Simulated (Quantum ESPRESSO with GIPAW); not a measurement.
# Solid-state NMR of SeO2 by GIPAW, part 2 of 2

Aim: the magnetic shielding of every site in SeO2.

Quantum ESPRESSO with GIPAW; PBEsol.

So far. Step 2 (Self-consistent run): It converged in 69 cycles to an estimated accuracy of 1e-10 Ry, on 2 irreducible k-points.

### 3. Magnetic response (continued)

Level of this step: DFT, PBEsol, plane-wave PAW (pslibrary 1.0.0 recipes), scalar-relativistic, GIPAW shieldings (Quantum ESPRESSO with GIPAW).

The f-sum rule is met to 0.076 of 159.5 (0.05 %). Converged shieldings require that this miss be small, but a small miss does not prove them.

From the symmetric part of each tensor, with principal values σ11 ≤ σ22 ≤ σ33: σ_iso is their mean, the span is σ33 − σ11 and the skew 3(σ_iso − σ22)/span. (gipaw.x prints an anisotropy in another convention.)

```tsv
site	atom no.	atoms in cell	σ_iso (ppm)	span (ppm)	skew
Se(1)	1	4	146.3	841.5	0.84
Se(2)	2	4	146.4	897.5	0.80
O(1)	9	4	-77.4	163.7	0.02
O(2)	10	8	-120.7	82.1	-0.58
O(3)	15	4	-77.8	162.0	0.02
```

The macroscopic shape term is switched off. For a spherical sample the valence susceptibility of this run would add about 6 ppm to every site, a rough estimate, since the susceptibility converges slowly and lacks part of the PAW terms. Differences within the crystal don't depend on it, but shieldings of different compounds can't be compared to better than a few ppm without it.

In this run the largest span is that of Se(2) (site symmetry m), with principal values -182.3, -93.6 and 715.2 ppm.

How the isotropic values are made up (ppm). The core part is that of the free atom's core; bare is the current of the smooth valence states; the last two are what the PAW spheres add to the diamagnetic and the paramagnetic current:

```tsv
site	core	bare	reconstruction, dia	reconstruction, para
Se(1)	2629.7	13.4	318.1	-2814.8
Se(2)	2629.7	13.3	318.1	-2814.7
O(1)	270.5	-25.8	16.7	-338.8
O(2)	270.5	-38.0	16.7	-369.9
O(3)	270.5	-25.9	16.7	-339.1
```

17O also has a quadrupolar coupling here. It is not given: on PAW files the efg job of this gipaw.x leaves out the augmentation charge of neighbouring atoms and can miss by tens of per cent.

### 4. Sites, surroundings and shifts

Covalently bonded atoms count as neighbours within 1.18 times the sum of their radii. Otherwise a cation's neighbours lie within 1.2 times its shortest bond (1.3 for large cations, each anion's radius taken off where they differ), and an anion's are the cations that count it.

```tsv
site	atom no.	atoms in cell	surroundings	bonds (Å)	σ_iso (ppm)
Se(1)	1	4	SeO3	1.65 to 1.83	146.3
Se(2)	2	4	SeO3	1.64 to 1.83	146.4
O(1)	9	4	bound to Se	1.644	-77.4
O(2)	10	8	bound to Se2	1.828	-120.7
O(3)	15	4	bound to Se	1.646	-77.8
```

The 2 Se sites spread over 0.1 ppm in shielding, from Se(1) (least shielded) to Se(2). By surroundings the O shieldings are 2-coordinate: -120.7; 1-coordinate: -77.8 to -77.4 ppm.

Simulated spectrum: 77Se static powder, 9.4 T (76.7 MHz), lines broadened by 18 ppm; the axis counts ppm from the isotropic position of Se(2), as −Δσ; rigid lattice, with dipolar and J couplings left out.

offset (ppm), intensity and a bar:
```
      436       0.00 
      402       0.00 
      367       0.00 
      333       0.09 ###
      301       0.47 ##############
      266       0.71 #####################
      237       1.00 ##############################
      232       0.95 #############################
      200       0.61 ##################
      166       0.49 ###############
      131       0.42 #############
       99       0.38 ###########
       65       0.35 ##########
       30       0.32 ##########
       -4       0.30 #########
      -36       0.28 #########
      -71       0.27 ########
     -105       0.26 ########
     -137       0.24 #######
     -172       0.24 #######
     -206       0.23 #######
     -238       0.22 #######
     -273       0.21 ######
     -307       0.21 ######
     -342       0.20 ######
     -374       0.20 ######
     -408       0.19 ######
     -443       0.19 ######
     -475       0.18 #####
     -509       0.18 #####
     -544       0.11 ###
     -575       0.02 #
     -610       0.00 
     -645       0.00 
     -676       0.00
```

Most prominent maxima (ppm: height): 237: 1.00.

### 5. Summary of results

```yaml
17o_shielding_without_shape_term: -120.7, -77.8, -77.4 ppm
77se_shielding_without_shape_term: 146.3, 146.4 ppm
```

17O has 3 sites, in the ratio 2:1:1: O(2) (bound to Se2) at a shielding of -120.7, O(3) (bound to Se) at a shielding of -77.8 and O(1) (bound to Se) at a shielding of -77.4 ppm, shape term left out. A shift needs a reference, δ = σ_ref − σ, fixed on measured compounds; for 17O of this kind at this level too few were at hand, or they scattered too widely about a line, so none is given. No sound run at another cutoff or mesh is at hand, so convergence rests on the f-sum rule and on experience with these files. This build of gipaw.x prints that it is not audited and that its numbers are no references by themselves. It also reports spline_ps as false although the input sets it; why was not traced. 1 further run of this session failed or came with warnings and is not shown (1 cut off at the time limit).

Wall times of the underlying runs (PBEsol, SeO2, 24 atoms, k-mesh 2×2×4, cutoff 65 Ry), all on 4 MPI ranks of Intel Xeon Platinum 8488C (Sapphire Rapids), shared host:

| program | run | wall time |
| --- | --- | --- |
| Quantum ESPRESSO's pw.x | SCF | 9.4 min |
| Quantum ESPRESSO's gipaw.x | NMR shieldings | 26 min |

Each time is that of one step. Some steps read the files of earlier runs, which need not all be listed here.

[Banner, clock, file and message-heading lines were taken out of the pw.x and gipaw.x logs.]

[Logs are printed without paths, hosts, clocks, repeated set-up lines and the standing remarks that a program may print on its own settings, such as how far it seeks lower states.]

[Hosts, paths, dates, database ids (printed as entryN), source tags and the programs' standing remarks are cut or masked in the printed files.]

[Where no reference line passes its bar on scatter, no shift is given, so a measured shift of this compound may stand uncompared.]

[This study's Quantum ESPRESSO runs used a patched development version (8.0dev).]
